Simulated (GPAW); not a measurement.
# PbI2 (P-3m1): G0W0 with GPAW, start to end, part 2 of 2

Wanted: ground state, empty states, screening and self-energy for PbI2 (P-3m1).

GPAW 26.7.0; PBE and many-body steps on it, plane waves. Known limits of the many-body steps: not at the basis limit; no spin-orbit coupling; coarse k mesh.

So far. Step 3 (Bands along the symmetry lines): The gap is 2.196 eV, as in the run before at this level. Step 4 (Empty states on the mesh, 3×3×2 mesh, 294 bands): On this mesh the gap is 2.196 eV.

### Step 5. Screening and self-energy, 3×3×2 mesh, 284 bands, screening to 100 eV

Now the one-shot GW correction: screening in the RPA, then the self-energy of the levels asked for.

This step: G0W0 on PBE, plane waves, PAW.

File run.py:

```python
import json
import numpy as np
from gpaw.mpi import world
from gpaw.response.g0w0 import G0W0

gw = G0W0('full.gpw',
    filename='gw',
    kpts=[0, 1],
    bands=(12, 16),
    ecut=100,
    nbands=284,
    integrate_gamma='WS',
    ppa=True)
gw.calculate()
res = {mode: {k: v for k, v in r.items() if k != 'sigma_eskwn'}
       for mode, r in gw.all_results.items()}

if world.rank == 0:
    with open('result.json', 'w') as f:
        json.dump(res, f, default=lambda x: x.tolist())
```

Run with:

```console
$ mpirun -n 4 gpaw python run.py
```

Numbers of over 12 decimals in the logs are rounded to 6 here.

Output:

```text
Using integrator: PointIntegrator
FrequencyGridDescriptor(from 0.000+0.000j to 0.000+27.211j eV, 2 points)
Nonperiodic BCs:  [False False False]
Using integrator: PointIntegrator
FrequencyGridDescriptor(from 0.000+0.000j to 0.000+27.211j eV, 2 points)
Nonperiodic BCs:  [False False False]
  ___  _ _ _
 |   || | | |
 | | || | | |
 |__ ||_____|
 |___|

BZ k-points: Symmetries present (total): 12

  [... matrices ...]
18 k-points: 3 x 3 x 2 Monkhorst-Pack grid + [0.000000,0.000000,1/4]
6 k-points in the irreducible part of the Brillouin zone
       k-points in crystal coordinates                weights
   0:     0.00000000    0.00000000    0.00000000          1/18
   1:     0.00000000    0.00000000    0.50000000          1/18
   2:     0.33333333    0.00000000    0.00000000          6/18
   3:     0.33333333    0.00000000    0.50000000          6/18
   4:     0.33333333    0.33333333    0.00000000          2/18
   5:     0.33333333    0.33333333    0.50000000          2/18

Distributing spins, k-points and bands (1 x 2 x 4) over 4 processes
Number of blocks: 1

Quasi particle states:
k-points (IBZ indices): [0, 1]
Band range: (12, 16)
  [... matrices ...]
Computational parameters:
Plane wave cut-off: 100 eV
Number of bands: 284
Coulomb cutoff: None
Broadening: 0.1 eV

fxc modes: GW
Kernel: RPA
Using Godby-Needs plasmon-pole approximation:
  Fitting energy: i*E0, E0 = 1.000 Hartree
Summing all q:

Calculating screened Coulomb potential
No Coulomb truncation
FrequencyGridDescriptor(from 0.000+0.000j to 0.000+27.211j eV, 2 points)
Removing empty qpoint cache files...

Calculating chi0 body with:
    Ground state adapter containing:
    Number of spins: 1
    Number of kpoints: 18
    Number of irreducible kpoints: 6
    Number of completely occupied states: 14
    Number of partially occupied states: 14
    Occupied states memory: 4.306640625 M / cpu

    Linear response parametrization:
    q_c: [0.0, 0.0, 0.0]
    Number of frequency points: 2
    Planewave cutoff: 100.0
    Number of bands: 284
    Number of planewaves: 299
    Broadening (eta): 1e-06
    comm.size: 4
    kncomm.size: 4
    blockcomm.size: 1

    Memory estimate of potentially large arrays:
        chi0_wGG: 2.728302 M / cpu
Integrating chi0 body.

Symmetries of q_c:
    Direct symmetries (Uq -> q): 12
    Indirect symmetries (TUq -> q): 0
In total 12 allowed symmetries.

  [... matrices ...]
6 groups of equivalent kpoints. 66.666667% reduction.

Integral kind: response function
Integrating chi0 head and wings.

Symmetries of q_c:
    Direct symmetries (Uq -> q): 12
    Indirect symmetries (TUq -> q): 0
In total 12 allowed symmetries.

  [... matrices ...]
6 groups of equivalent kpoints. 66.666667% reduction.

Integral kind: response function wings

Calculating chi0 body with:
    Ground state adapter containing:
    Number of spins: 1
    Number of kpoints: 18
    Number of irreducible kpoints: 6
    Number of completely occupied states: 14
    Number of partially occupied states: 14
    Occupied states memory: 4.306640625 M / cpu

[... the further q-points ...]

Results:
f:      Occupation numbers
eps:     KS-eigenvalues [eV]
vxc:     KS vxc [eV]
exx:     Exact exchange [eV]
sigma:   Self-energies [eV]
dsigma:  Self-energy derivatives
Z:       Renormalization factors
qp:      QP-energies [eV]

k-point 0 (0): (0.000, 0.000, 0.000)                GW
band       f     eps     vxc     exx   sigma  dsigma       Z      qp
                                                                   GW
  12   1.000   1.761 -14.513 -17.404   1.871  -0.273   0.785   0.960
  13   1.000   1.986 -14.620 -17.272   1.761  -0.273   0.785   1.287
  14   0.000   5.152 -11.101  -7.430  -3.335  -0.232   0.811   5.425
  15   0.000   6.051 -12.349  -8.495  -3.398  -0.239   0.807   6.420

k-point 1 (1): (0.000, 0.000, 0.500)                GW
band       f     eps     vxc     exx   sigma  dsigma       Z      qp
                                                                   GW
  12   1.000   1.938 -14.719 -17.519   1.814  -0.266   0.790   1.160
  13   1.000   2.718 -15.313 -17.210   1.172  -0.258   0.795   2.142
  14   0.000   4.914 -10.973  -7.298  -3.350  -0.228   0.814   5.179
  15   0.000   5.860 -12.015  -8.253  -3.347  -0.235   0.809   6.196
```

Elapsed: 49 s, on 4 MPI ranks of Arm Neoverse V2, shared host; peak memory 1.5 GiB; 3.2 min of CPU time.

This step gave:

```yaml
g0w0_gap_on_the_points_computed: 3.037 eV
least_direct_g0w0_gap_on_the_computed_points: 3.037 eV
z_at_the_valence_top: 0.7950
z_at_the_conduction_bottom: 0.8142
starting_gap_on_the_mesh: 2.196 eV
k_of_the_valence_top: 0, 0, 0.5
k_of_the_conduction_bottom: 0, 0, 0.5
```

The gap on the mesh goes from 2.20 eV to 3.04 eV, a correction of +0.84 eV.

Limits: finite bands, cutoff and mesh; no spin-orbit coupling; coarse k mesh. v1 is the top filled band, c1 the lowest empty one. Levels before and after the correction, in eV, zero at the valence-band top of each column:

```
           conduction bottom  valence top
Kohn-Sham               2.20         0.00
     G0W0               3.04         0.00
```

```
                  level  energy (eV)
Kohn-Sham  (0 0 0.5) v2       -0.779
Kohn-Sham  (0 0 0.5) v1        0.000
Kohn-Sham  (0 0 0.5) c1        2.196
Kohn-Sham  (0 0 0.5) c2        3.143
     G0W0  (0 0 0.5) v2       -0.982
     G0W0  (0 0 0.5) v1        0.000
     G0W0  (0 0 0.5) c1        3.037
     G0W0  (0 0 0.5) c2        4.054
```

### Step 6. Where the time went

Times are wall times on 4 MPI ranks of Arm Neoverse V2, shared host, good to a factor of about two.

```
                          step   time  share  memory (GiB)
                  ground state  7.1 s    6 %          0.71
bands along the symmetry lines   19 s   17 %          0.84
      empty states on the mesh   35 s   32 %           2.5
     screening and self-energy   49 s   44 %           1.5
```

### Step 7. What came out

```yaml
pbe_gap: 2.20 eV, direct
g0w0_gap_on_the_mesh: 3.04 eV
gw_settings: 3×3×2 mesh, 284 bands, screening to 100 eV, Godby-Needs plasmon pole
known_limits: not at the basis limit; no spin-orbit coupling; coarse k mesh
```

G0W0 moves the gap on the mesh from 2.20 eV to 3.04 eV (+0.84 eV), with Z of 0.80 and 0.81 at the edges. Only 2 of the mesh's irreducible points were corrected, so a valley elsewhere could overtake. Bands and cutoff are finite, so the gap is not at the basis limit. The miss can reach some tenths of an eV and take either sign; the mesh is an error of its own. These stock PAW sets were not made for GW; the filled d or f shell of I lies in the frozen core, which bears on start and correction. In the G0W0 run levels were corrected at 2 k points alone, so a gap called «on the mesh» is the least over those, and an edge elsewhere would be missed. The 3×3×2 mesh is coarse for this cell, which bears on the long-range parts of exchange and screening. Where an edge is built on 6p states of lead, bismuth or thallium, scalar-relativistic gaps usually stand too wide, by a few tenths to over one eV. The many-body steps are scalar-relativistic: spin-orbit coupling is not in them.

[Paths, hosts, dates, memory and timing lines, banners, echoed tables and standing remarks are left out of the program output.]

[Logs are printed without paths, hosts, clocks, repeated set-up lines and the standing remarks that a program may print on its own settings, such as how far it seeks lower states.]

[Runs of the session that timed out or met a known fault of the program may be left out.]

[Hosts, paths, dates, database ids (printed as entryN), source tags and the programs' standing remarks are cut or masked in the printed files.]
